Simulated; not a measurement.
# The substitutional impurity Hf_Zn in ZnO (P6_3mc) at charge −1

How does the lattice of ZnO (P6_3mc) respond to Hf_Zn at charge −1, and which states lie at the filling edge? The model is a cell of 72 host atoms with 1 Zn taken out and 1 Hf put in.

Program: an electronic-structure code. Level of theory: plane-wave PAW DFT, r2SCAN; relaxation and single points of a defect supercell at fixed charge in a uniform background. Results are calculated unless marked as measured.

### Step 1. The starting structure

The cell holds 72 atoms: 35 Zn, 36 O and 1 Hf. Its edges and angles: a = 9.705 Å, b = 9.705 Å, c = 10.424 Å, α = 90.0°, β = 90.0°, γ = 120.0°. It derives from ZnO (space group P6_3mc). Nearest the centre at fractional (0.444, 0.556, 0.500): Hf38 at 0.00 Å, O11 at 1.97 Å, O43 at 1.97 Å, O35 at 1.97 Å, O40 at 1.98 Å, Zn9 at 3.21 Å, Zn41 at 3.21 Å, Zn13 at 3.21 Å. The cell carries charge −1.

Structure file:

```xyz
72
Lattice="9.7047 0.0000 0.0000 -4.8523 8.4045 0.0000 0.0000 0.0000 10.4244" Properties=species:S:1:pos:R:3 pbc="T T T"
Zn    1.6174    0.9338    2.6083
Zn    0.0000    1.8677    0.0022
O     1.6174    0.9338    4.5862
O     0.0000    1.8677    1.9801
Zn    1.6174    0.9338    7.8205
Zn    0.0000    1.8677    5.2144
O     1.6174    0.9338    9.7984
O     0.0000    1.8677    7.1923
Zn    0.0000    3.7353    2.6083
Zn   -1.6174    4.6692    0.0022
O     0.0000    3.7353    4.5862
O    -1.6174    4.6692    1.9801
Zn    0.0000    3.7353    7.8205
Zn   -1.6174    4.6692    5.2144
O     0.0000    3.7353    9.7984
O    -1.6174    4.6692    7.1923
Zn   -1.6174    6.5368    2.6083
Zn   -3.2349    7.4707    0.0022
O    -1.6174    6.5368    4.5862
O    -3.2349    7.4707    1.9801
Zn   -1.6174    6.5368    7.8205
Zn   -3.2349    7.4707    5.2144
O    -1.6174    6.5368    9.7984
O    -3.2349    7.4707    7.1923
Zn    4.8523    0.9338    2.6083
Zn    3.2349    1.8677    0.0022
O     4.8523    0.9338    4.5862
O     3.2349    1.8677    1.9801
Zn    4.8523    0.9338    7.8205
Zn    3.2349    1.8677    5.2144
O     4.8523    0.9338    9.7984
O     3.2349    1.8677    7.1923
Zn    3.2349    3.7353    2.6083
Zn    1.6174    4.6692    0.0022
O     3.2349    3.7353    4.5862
O     1.6174    4.6692    1.9801
Zn    3.2349    3.7353    7.8205
Hf    1.6174    4.6692    5.2144
O     3.2349    3.7353    9.7984
O     1.6174    4.6692    7.1923
Zn    1.6174    6.5368    2.6083
Zn    0.0000    7.4707    0.0022
O     1.6174    6.5368    4.5862
O     0.0000    7.4707    1.9801
Zn    1.6174    6.5368    7.8205
Zn    0.0000    7.4707    5.2144
O     1.6174    6.5368    9.7984
O     0.0000    7.4707    7.1923
Zn    8.0872    0.9338    2.6083
Zn    6.4698    1.8677    0.0022
O     8.0872    0.9338    4.5862
O     6.4698    1.8677    1.9801
Zn    8.0872    0.9338    7.8205
Zn    6.4698    1.8677    5.2144
O     8.0872    0.9338    9.7984
O     6.4698    1.8677    7.1923
Zn    6.4698    3.7353    2.6083
Zn    4.8523    4.6692    0.0022
O     6.4698    3.7353    4.5862
O     4.8523    4.6692    1.9801
Zn    6.4698    3.7353    7.8205
Zn    4.8523    4.6692    5.2144
O     6.4698    3.7353    9.7984
O     4.8523    4.6692    7.1923
Zn    4.8523    6.5368    2.6083
Zn    3.2349    7.4707    0.0022
O     4.8523    6.5368    4.5862
O     3.2349    7.4707    1.9801
Zn    4.8523    6.5368    7.8205
Zn    3.2349    7.4707    5.2144
O     4.8523    6.5368    9.7984
O     3.2349    7.4707    7.1923
```

Screening for the image-charge correction: ε∞ = (5.30, 5.30, 5.34), ε0 = (10.07, 10.07, 10.93), from a response run on this crystal (DFPT, PBEsol) at that run's own cell.

The cell's shortest repeat is 9.7 Å.

The run is spin-polarised, with the moment locked to 1 μB.

### Step 2. Relaxing the atoms, r2SCAN

Random displacements of about 0.05 Å break the site symmetry at the start, so that the relaxation can reach a distorted minimum if there is one. Forces are taken at one point at (¼, ¼, ¼). The cell holds 1 electron more than the neutral one, with a uniform background that keeps it neutral on the whole. The electron count is odd, so at least one spin is unpaired; this run locks the moment at 1 μB.

The input, qm1_M1.relax/input.yaml:

```yaml
crystal:
  lattice:
    - [3.23489549, 0.0, 0.0]
    - [-1.61744775, 2.80150168, 0.0]
    - [0.0, 0.0, 5.2122085]
  atoms:
    - { symbol: Zn, position: [0.66666667, 0.33333333, 0.50041752] }
    - { symbol: Zn, position: [0.33333333, 0.66666667, 0.00041752] }
    - { symbol: O, position: [0.66666667, 0.33333333, 0.87989248] }
    - { symbol: O, position: [0.33333333, 0.66666667, 0.37989248] }
  supercell: [3, 3, 2]
  defects: [{ substitution: { at: 37, symbol: Hf } }]
total_charge: -1
basis:
  ecutwfc: 500
  xc_grid: 2
hamiltonian:
  xc: r2scan
  pseudopotentials: { kind: paw, paw: { folder: soft_1 } }
kpoints:
  mp_grid: { grid: [1, 1, 1], shift: [0.25, 0.25, 0.25] }
magnetization:
  spin_polarized: true
  initial_magnetization: 1
  spin_locking: { lock_magnetization: hard }
scf:
  occupations: { method: fixed }
  max_iter: 60
output:
  forces: true
  charged_corrections: { epsilon: [5.3, 5.3, 5.34], static_epsilon: [10.07, 10.07, 10.93] }
relax:
  f_tol: 0.02
  max_steps: 80
  random_displacement: { amplitude: 0.05, seed: 8318 }
checkpoint:
  write: "../qm1_M1.relax.run"
  compress: false
  write_wavefunctions: true
  write_every: 100000
```

Command:

```sh
$ dft run input.yaml --threads 4 --pin off --max-ram 15073MiB --backend cpu --events-out ev --progress --plain --runs-dir out
```

Numbers of over 12 decimals in the logs are rounded to 6 here.

Output:

```text
[... repeated set-up lines and file paths are left out, and long positions are rounded to six places ...]
Warning: This run holds its total moment fixed (magnetization.spin_locking.lock_magnetization: hard) and mixes its density by anderson or broyden (scf.mixing.algorithm, typed or taken by auto). [...]
Engine: dft, aarch64-unknown-linux-gnu
Pseudopotentials: kind: paw
Pseudopotential: Zn, paw, valence charge 12, recommended cutoff 500 eV (meta_gga), soft_1/Zn.paw
Pseudopotential: O, paw, valence charge 6, recommended cutoff 500 eV (meta_gga), soft_1/O.paw
Pseudopotential: Hf, paw, valence charge 26, recommended cutoff 500 eV (meta_gga), soft_1/Hf.paw
Functional definition: r2SCAN
  parameter k0 = 0.174
  parameter k1 = 0.065
  parameter a1 = 4.9479
  exchange = r2scan_x(k0 = k0, k1 = k1, a1 = a1)
  correlation = r2scan_c
Crystal: 72 atoms, lattice volume = 850.248 Å³
Basis set: ecut = 500 eV, 21561 PW (Γ), exchange–correlation on 144×144×160 points (8 copies of the dense FFT grid, shifted against one another)
Bands: 404, of which v1, the nominal top of the filled ones, is band 332 counted from 1 (331 counted from 0)
Symmetry: 1 space group operations
k-points: 1
Non-local potential: Zn, projectors of the file, l = 0: 2, l = 1: 2, l = 2: 3, l = 3: 1
Non-local potential: O, projectors of the file, l = 0: 2, l = 1: 2, l = 2: 1
Non-local potential: Hf, projectors of the file, l = 0: 3, l = 1: 2, l = 2: 2, l = 3: 3
PAW form: soft (Blöchl's): semilocal exchange-correlation on the pseudo side does not see the compensation charge
PAW frozen core: Zn, regenerated for the run's functional (the file was generated under x = pbe(κ = 0.804, μ = 0.219515), c = pbe(β = 0.066725))
PAW frozen core: O, regenerated for the run's functional (the file was generated under x = pbe(κ = 0.804, μ = 0.219515), c = pbe(β = 0.066725))
PAW frozen core: Hf, regenerated for the run's functional (the file was generated under x = pbe(κ = 0.804, μ = 0.219515), c = pbe(β = 0.066725))
PAW one-centre angular grid: Zn, 590 points (default); XC on 160 Gauss nodes
PAW one-centre angular grid: O, 302 points (default); XC on 160 Gauss nodes
PAW one-centre angular grid: Hf, 974 points (default); XC on 224 Gauss nodes
Initial density: superposition of atomic densities (chi_scale 0.1, normalization cell, long waves kept (reshape's long-wave potential 0.36 eV rms))
Starting moments: Σ|m| = 1 μB on 72 of 72 sites
Initial wavefunctions: pseudopotential atomic-orbital guess
Functional: x = r2scan, c = r2scan; τ floored in thin density (d = 2e-4 eV/Å³)
SCF iter   1: F=—  HF=-152636.691756 eV  |F-HF|=—  |Δ(HF+E_count)|=         —  Δρ=6.20e-2 (↑6.20e-2 ↓6.11e-2)  dr2=1.24e2  dr2_τ=1.11e0  dr2_m=2.59e-1  M=1.000 μB ∫|m|=1.097 μB  β_m=1.20  ethr=3.10e-3  ⟨swp⟩=4.0  Hψ=2910  notcnv=0  defer=136
preconditioner: auto → Resta (q_TF=auto, 2.617 Å⁻¹)  ε∞=6.0  [insulator: Δε(μ)=0.036 eV  Ē_g=14.572 eV  n_scr=242 (ndim 8)  ℏωp=32.6 eV  f_vac=0.000  ε∞_Penn≈6.0]
spin=Collinear: Resta preconditioning applied to the charge; magnetization (m = ρ↑ − ρ↓) channel mixes plain (no charge-response kernel on spin).
SCF iter   2: F=—  HF=-152617.032119 eV  |F-HF|=—  |Δ(HF+E_count)|=    1.97e1  Δρ=3.08e-2 (↑3.08e-2 ↓3.08e-2)  dr2=2.28e1  dr2_τ=4.33e-1  dr2_m=1.21e-2  M=1.000 μB ∫|m|=1.155 μB  β_m=1.20  ethr=3.10e-3  ⟨swp⟩=2.5  Hψ=1852  notcnv=0  defer=138  κ⁻¹=1.0e0(r=1)
SCF iter   3: F=—  HF=-152615.355288 eV  |F-HF|=—  |Δ(HF+E_count)|=    1.68e0  Δρ=1.63e-2 (↑1.63e-2 ↓1.49e-2)  dr2=5.45e0  dr2_τ=1.00e-1  dr2_m=2.40e-1  M=1.000 μB ∫|m|=1.101 μB  β_m=1.20  ethr=3.10e-3  ⟨swp⟩=2.0  Hψ=1481  notcnv=0  defer=138  κ⁻¹=6.3e-2(r=2)
SCF iter   4: F=—  HF=-152615.463996 eV  |F-HF|=—  |Δ(HF+E_count)|=   1.09e-1  Δρ=9.20e-3 (↑8.42e-3 ↓9.20e-3)  dr2=1.97e0  dr2_τ=2.30e-2  dr2_m=5.66e-2  M=1.000 μB ∫|m|=1.148 μB  β_m=1.20  ethr=8.22e-4  ⟨swp⟩=2.0  Hψ=1350  notcnv=0  defer=141  κ⁻¹=2.2e-2(r=3)
SCF iter   5: F=—  HF=-152615.526836 eV  |F-HF|=—  |Δ(HF+E_count)|=   6.28e-2  Δρ=4.15e-3 (↑3.93e-3 ↓4.15e-3)  dr2=3.94e-1  dr2_τ=7.74e-3  dr2_m=5.82e-3  M=1.000 μB ∫|m|=1.141 μB  β_m=1.20  ethr=2.98e-4  ⟨swp⟩=2.0  Hψ=1565  notcnv=0  defer=137  κ⁻¹=5.8e-3(r=4)
SCF iter   6: F=—  HF=-152615.710260 eV  |F-HF|=—  |Δ(HF+E_count)|=   1.83e-1  Δρ=2.85e-3 (↑2.85e-3 ↓2.80e-3)  dr2=1.41e-1  dr2_τ=1.69e-3  dr2_m=1.72e-4  M=1.000 μB ∫|m|=1.098 μB  β_m=1.20  ethr=5.94e-5  ⟨swp⟩=2.0  Hψ=1346  notcnv=0  defer=141  κ⁻¹=5.0e-4(r=5)
SCF iter   7: F=—  HF=-152615.795594 eV  |F-HF|=—  |Δ(HF+E_count)|=   8.53e-2  Δρ=1.43e-3 (↑1.40e-3 ↓1.43e-3)  dr2=3.77e-2  dr2_τ=4.32e-4  dr2_m=5.66e-4  M=1.000 μB ∫|m|=1.091 μB  β_m=1.20  ethr=2.13e-5  ⟨swp⟩=2.0  Hψ=1346  notcnv=0  defer=141  κ⁻¹=1.8e-4(r=6)
SCF iter   8: F=—  HF=-152615.797022 eV  |F-HF|=—  |Δ(HF+E_count)|=   1.43e-3  Δρ=4.22e-4 (↑4.22e-4 ↓4.05e-4)  dr2=6.24e-3  dr2_τ=4.16e-5  dr2_m=2.70e-5  M=1.000 μB ∫|m|=1.097 μB  β_m=1.20  ethr=5.69e-6  ⟨swp⟩=2.5  Hψ=1347  notcnv=0  defer=141  κ⁻¹=2.8e-5(r=7)
SCF iter   9: F=—  HF=-152615.797710 eV  |F-HF|=—  |Δ(HF+E_count)|=   6.88e-4  Δρ=2.85e-4 (↑2.85e-4 ↓2.71e-4)  dr2=1.67e-3  dr2_τ=2.54e-5  dr2_m=1.66e-5  M=1.000 μB ∫|m|=1.099 μB  β_m=1.20  ethr=9.41e-7  ⟨swp⟩=2.0  Hψ=1475  notcnv=0  defer=141  κ⁻¹=9.3e-6(r=8)
SCF iter  10: F=—  HF=-152615.799723 eV  |F-HF|=—  |Δ(HF+E_count)|=   2.01e-3  Δρ=1.88e-4 (↑1.87e-4 ↓1.88e-4)  dr2=5.38e-4  dr2_τ=8.15e-6  dr2_m=3.23e-6  M=1.000 μB ∫|m|=1.097 μB  β_m=1.20  ethr=2.52e-7  ⟨swp⟩=2.0  Hψ=1341  notcnv=0  defer=141  κ⁻¹=1.1e-5(r=8)
SCF iter  11: F=—  HF=-152615.800537 eV  |F-HF|=—  |Δ(HF+E_count)|=   8.14e-4  Δρ=9.81e-5 (↑9.81e-5 ↓9.22e-5)  dr2=1.43e-4  dr2_τ=1.64e-6  dr2_m=1.20e-6  M=1.000 μB ∫|m|=1.097 μB  β_m=1.20  ethr=8.11e-8  ⟨swp⟩=2.0  Hψ=1342  notcnv=0  defer=141  κ⁻¹=1.2e-5(r=8)
SCF iter  12: F=—  HF=-152615.800799 eV  |F-HF|=—  |Δ(HF+E_count)|=   2.62e-4  Δρ=4.34e-5 (↑4.27e-5 ↓4.34e-5)  dr2=3.82e-5  dr2_τ=5.15e-7  dr2_m=2.90e-7  M=1.000 μB ∫|m|=1.097 μB  β_m=1.20  ethr=2.16e-8  ⟨swp⟩=2.0  Hψ=1341  notcnv=0  defer=141  κ⁻¹=1.2e-5(r=8)
SCF iter  13: F=—  HF=-152615.800822 eV  |F-HF|=—  |Δ(HF+E_count)|=   2.27e-5  Δρ=1.76e-5 (↑1.58e-5 ↓1.76e-5)  dr2=7.16e-6  dr2_τ=1.03e-7  dr2_m=8.96e-8  M=1.000 μB ∫|m|=1.097 μB  β_m=1.20  ethr=1.51e-9  ⟨swp⟩=2.0  Hψ=2821  notcnv=0  κ⁻¹=1.6e-5(r=8)
SCF iter  14: F=-152615.800822 eV  HF=-152615.800821 eV  |F-HF|=1.35e-6  |Δ(HF+E_count)|=   1.26e-6  Δρ=9.11e-6 (↑9.11e-6 ↓8.91e-6)  dr2=1.61e-6  dr2_τ=1.85e-8  dr2_m=7.84e-9  M=1.000 μB ∫|m|=1.097 μB  ethr=1.08e-9  ⟨swp⟩=3.5  Hψ=2145  notcnv=0
SCF 1 converged in 14 iterations: F = -152615.800822 eV  dr2 = 1.61e-6
[...]
SCF iter   4: F=—  HF=-152617.492425 eV  |F-HF|=—  |Δ(HF+E_count)|=   1.09e-5  Δρ=5.28e-5 (↑5.28e-5 ↓5.21e-5)  dr2=3.76e-5  dr2_τ=5.54e-7  dr2_m=4.12e-8  M=1.000 μB ∫|m|=1.088 μB  β_m=1.20  ethr=3.65e-8  ⟨swp⟩=2.0  Hψ=1335  notcnv=0  defer=136  κ⁻¹=2.0e-3(r=3)
SCF iter   5: F=—  HF=-152617.493146 eV  |F-HF|=—  |Δ(HF+E_count)|=   7.21e-4  Δρ=2.68e-5 (↑2.60e-5 ↓2.68e-5)  dr2=1.15e-5  dr2_τ=1.40e-7  dr2_m=5.50e-8  M=1.000 μB ∫|m|=1.088 μB  β_m=1.20  ethr=5.68e-9  ⟨swp⟩=2.0  Hψ=1335  notcnv=0  defer=136  κ⁻¹=5.4e-4(r=4)
SCF iter   6: F=—  HF=-152617.493150 eV  |F-HF|=—  |Δ(HF+E_count)|=   3.22e-6  Δρ=9.24e-6 (↑9.24e-6 ↓8.95e-6)  dr2=2.35e-6  dr2_τ=2.07e-8  dr2_m=3.69e-8  M=1.000 μB ∫|m|=1.088 μB  β_m=1.20  ethr=1.73e-9  ⟨swp⟩=2.0  Hψ=1335  notcnv=0  defer=136  κ⁻¹=2.9e-4(r=5)
SCF iter   7: F=—  HF=-152617.493149 eV  |F-HF|=—  |Δ(HF+E_count)|=   3.69e-8  Δρ=4.01e-6 (↑4.01e-6 ↓3.93e-6)  dr2=4.70e-7  dr2_τ=3.61e-9  dr2_m=4.19e-9  M=1.000 μB ∫|m|=1.088 μB  β_m=1.20  ethr=3.54e-10  ⟨swp⟩=2.0  Hψ=1335  notcnv=0  defer=136  κ⁻¹=3.8e-5(r=6)
SCF iter   8: F=—  HF=-152617.493150 eV  |F-HF|=—  |Δ(HF+E_count)|=   1.79e-7  Δρ=3.18e-6 (↑3.10e-6 ↓3.18e-6)  dr2=2.41e-7  dr2_τ=1.85e-9  dr2_m=7.32e-10  M=1.000 μB ∫|m|=1.088 μB  β_m=1.20  ethr=7.10e-11  ⟨swp⟩=2.0  Hψ=1335  notcnv=0  defer=136  κ⁻¹=9.1e-6(r=7)
SCF iter   9: F=-152617.493150 eV  HF=-152617.493150 eV  |F-HF|=5.24e-9  |Δ(HF+E_count)|=   1.14e-7  Δρ=8.70e-7 (↑8.11e-7 ↓8.70e-7)  dr2=2.37e-8  dr2_τ=1.60e-10  dr2_m=4.76e-10  M=1.000 μB ∫|m|=1.088 μB  ethr=1.51e-11  ⟨swp⟩=2.0  Hψ=2535  notcnv=0
SCF 7 converged in 9 iterations: F = -152617.493150 eV  dr2 = 2.37e-8
relax step   7: F+E_penalty+E_count = -152617.49314977 eV  Δ(F+E_penalty+E_count) = -7.267e-4 eV  max|allowed force component| = 1.994e-2 eV/Å  Δτ_max = 0.0101 Å  (9 SCF iters, accepted)
NSCF: frozen V_eff on 1 k-points
the band table was solved once a step of the walk had ended and its energy, with any forces and stress, was formed, with the checks that follow a solve (3069 applications of the Hamiltonian). They found nothing against the state; [...]
iter 1 solved again at ethr=3.58e-12 eV; its pass at ethr=3.10e-3 eV (dr2=2.37e-8 eV) is discarded
SCF iter   1: F=—  HF=-152617.493150 eV  |F-HF|=—  |Δ(HF+E_count)|=         —  Δρ=8.69e-7 (↑8.11e-7 ↓8.69e-7)  dr2=2.36e-8  dr2_τ=1.61e-10  dr2_m=4.76e-10  M=1.000 μB ∫|m|=1.088 μB  β_m=1.20  ethr=3.58e-12  ⟨swp⟩=2.0  Hψ=2777  notcnv=0
SCF iter   2: F=-152617.493150 eV  HF=-152617.493150 eV  |F-HF|=0.00e0  |Δ(HF+E_count)|=   1.22e-9  Δρ=5.90e-7 (↑5.53e-7 ↓5.90e-7)  dr2=1.28e-8  dr2_τ=7.13e-11  dr2_m=5.16e-11  M=1.000 μB ∫|m|=1.088 μB  ethr=3.56e-12  ⟨swp⟩=3.0  Hψ=1579  notcnv=0
SCF 8 converged in 2 iterations: F = -152617.493150 eV  dr2 = 1.28e-8
NSCF: frozen V_eff on 1 k-points
the band table was solved once a step of the walk had ended and its energy, with any forces and stress, was formed, with the checks that follow a solve (2256 applications of the Hamiltonian). They found nothing against the state; [...]
SCF converged after 2 iterations
Stability not checked: this state was not tested for a lower state beside it, because the mixer in use, unlike msr1, does not test its closes by its own steps (another_mixer; see scf.mixing.algorithm and scf.lower_state_search)
Magnetization: 1.0000 μB (332.0000 up, 331.0000 down)
Absolute magnetization: 1.1030 μB (∫|ρ↑−ρ↓|, with the PAW one-centre terms)
Spin contamination: 0.0005 ħ² per cell (⟨S²⟩ above its minimum at these occupations)
Per-site moments (μB) at R_I (Å): [(0.00121392, 0.808729), (0.00231718, 0.810543), (0.012745, 0.803591), [... 69 left out ...]
Free energy (F): -152617.493150 eV
Harris-Foulkes:  -152617.493150 eV  (|F-HF|=0.00e0)
Internal energy: -152617.493150 eV  (E = F + TS)
E sigma→0 (E₀):  -152617.493150 eV
Fermi energy:    10.576184 (↑ 10.576184, ↓ 9.804684) eV
--- Per-component energies (eV) ---
  E_band       = 740.538826
  E_kinetic    = 11635.794511
  E_local      = -85654.485594  (includes V_loc(G=0)·N_el)
  E_nonlocal   = 31037.047292
  E_hartree    = 33108.561655
  E_xc         = -5244.739295
  E_vxc        = -5740.787121  (∫ρ·V_xc dr)
  E_paw        = -80807.956524  (= ΣΔE_a)
  E_vpaw       = -17090.089662  (= ΣTr[D̂ρ^β])
  E_aug_tail   = 0.011755  (compensation charges beyond the density's cutoff)
  E_vtau       = 335.924567  (kinetic-family band-sum trace: ∫τ·v_τ [+ j·A + Jᵃ·Aᵃ] dr)
  E_ewald      = -56684.507033
  E_core_change = -7.219917  (= ΣΔE_core)
  E_smearing   = -0.000000  (= −TS)
  E_closure    = 0.000000  (closes the sum)
  E_deformation_potential = -14.523716  (in the stress; not in F)
  Σ components = -152617.493150   (vs F -152617.493150, Δ=0.00e0)
--- Forces (eV/Å), atoms counted from 1 ---
  atom   1  Zn    -0.00156235    -0.00052293     0.00118537
  atom   2  Zn     0.00249078     0.00184522     0.00120005
  [... 6 atoms left out ...]
  atom   9  Zn    -0.00276448    -0.00209185    -0.00089503
  [... 1 atom left out ...]
  atom  11  O     -0.01386647    -0.00869779     0.00473252
  [... 1 atom left out ...]
  atom  13  Zn     0.00603216     0.00421161    -0.00657217
  [... 19 atoms left out ...]
  atom  33  Zn     0.00384051    -0.00301162    -0.00194426
  [... 1 atom left out ...]
  atom  35  O      0.01665869    -0.00803842     0.00233749
  [... 2 atoms left out ...]
  atom  38  Hf    -0.00325251     0.00981442    -0.01915778
  [... 1 atom left out ...]
  atom  40  O      0.00257093    -0.00026670     0.01590878
  atom  41  Zn     0.00037691     0.00236386     0.00058676
  [... 1 atom left out ...]
  atom  43  O      0.00090843     0.01412117     0.00273366
  [... 1 atom left out ...]
  atom  45  Zn    -0.00005623    -0.00835307    -0.00541167
  [... 27 atoms left out ...]
  max |Σ_I F_I| component: 3.86e-3 eV/Å
--- Charged-cell corrections in eV (Makov–Payne, q = -1.000 e, ε = [10.070, 10.070, 10.930]) ---
  F (periodic)     = -152617.493150  (uncorrected; the corrections below are reported, never added to it)
  E_corr1          = +0.209311  (monopole, q²α_M/2ε̄L, of the cell on which ε is isotropic)
  F Makov-Payne    = -152617.283839  (F + E_corr1; no measured alignment; for a localised charge, not one spread in a band: unchecked)
  no potential alignment in this run, which stands beside a crystal: run the host's input off dft write-host-input, and read the two finished runs by dft place-levels (neither reads a slab, a wire or a sheet, whose cell leaves a vacuum)
--- Band table (eV) ---
  k-point 0 ↑: bands = ["-55.7979", "-24.0774", "-24.0744", "-24.0524", [... 396 left out ...] "17.6912", "17.8213", "17.9969", "18.0850"]
  k-point 0 ↓: bands = ["-55.7947", "-24.0728", "-24.0703", "-24.0434", [... 396 left out ...] "17.7255", "17.8530", "18.0291", "18.1178"]
--- Relaxed structure (7 steps of the walk, 7 accepted, 0 SCFs on fresh bases) ---
  F+E_penalty+E_count = -152617.49314977 eV   max|allowed force component| = 1.994e-2 eV/Å
  atoms:
    - { symbol: Zn, position: [0.220389, 0.110237, 0.248312] }
    - { symbol: Zn, position: [0.109699, 0.219936, -0.002379] }
    [... 6 atoms left out ...]
    - { symbol: Zn, position: [0.212734, 0.439829, 0.239412] }
    [... 1 atom left out ...]
    - { symbol: O, position: [0.218248, 0.443446, 0.438691] }
    [... 1 atom left out ...]
    - { symbol: Zn, position: [0.215143, 0.441184, 0.756342] }
    [... 19 atoms left out ...]
    - { symbol: Zn, position: [0.558632, 0.440824, 0.240098] }
    [... 1 atom left out ...]
    - { symbol: O, position: [0.556595, 0.442263, 0.440324] }
    [... 2 atoms left out ...]
    - { symbol: Hf, position: [0.443064, 0.554692, 0.489336] }
    [... 1 atom left out ...]
    - { symbol: O, position: [0.443438, 0.555421, 0.678299] }
    - { symbol: Zn, position: [0.558994, 0.785752, 0.240167] }
    [... 1 atom left out ...]
    - { symbol: O, position: [0.554619, 0.779936, 0.439496] }
    [... 1 atom left out ...]
    - { symbol: Zn, position: [0.557111, 0.783225, 0.755947] }
    [... 27 atoms left out ...]
```

It took 8 min on 4 threads of Arm Neoverse V2, shared host; peak memory 5.2 GiB; 31 min of CPU time.

Step by step:

```csv
step,energy less that of the first step (eV),largest force component (eV/Å)
1,0.0000,1.7425
2,-0.9392,1.0775
3,-1.5247,0.5644
4,-1.6645,0.2321
5,-1.6896,0.0939
6,-1.6916,0.0353
7,-1.6923,0.0199
```

The atoms that moved most (Å, from the sites as typed, ahead of the random displacement, the mean shift of all atoms taken out):

```csv
atom,dx,dy,dz,length
O36,-0.005,-0.001,0.159,0.159
Zn9,-0.061,-0.038,-0.110,0.132
Zn41,0.003,0.068,-0.102,0.123
Zn33,0.056,-0.030,-0.103,0.121
O40,-0.001,-0.001,-0.119,0.119
Hf38,-0.001,-0.007,-0.111,0.111
Zn6,-0.024,-0.099,0.016,0.103
Zn70,0.069,0.064,0.017,0.096
```

The largest force component ends at 0.0199 eV/Å, within the tolerance of 0.02 eV/Å. The energy fell by 1.69 eV, counted from the randomly displaced start.

Neighbours of Hf38 at the end:

```csv
atom,distance (Å)
O11,1.962
O43,1.963
O35,1.967
O40,1.970
O36,2.965
Zn33,3.236
Zn41,3.243
Zn9,3.246
```

[end of part 1 of 2]

[Logs are printed without paths, hosts, clocks, repeated set-up lines and the standing remarks that a program may print on its own settings, such as how far it seeks lower states.]

[Hosts, paths, dates, database ids (printed as entryN), source tags and the programs' standing remarks are cut or masked in the printed files.]

[A defect's name tells the site on which it was built; relaxed atoms can leave that site.]

[For some hosts the program warned that the k-mesh of the response run may be too coarse for force constants and the static dielectric constant; such warnings are not shown here.]
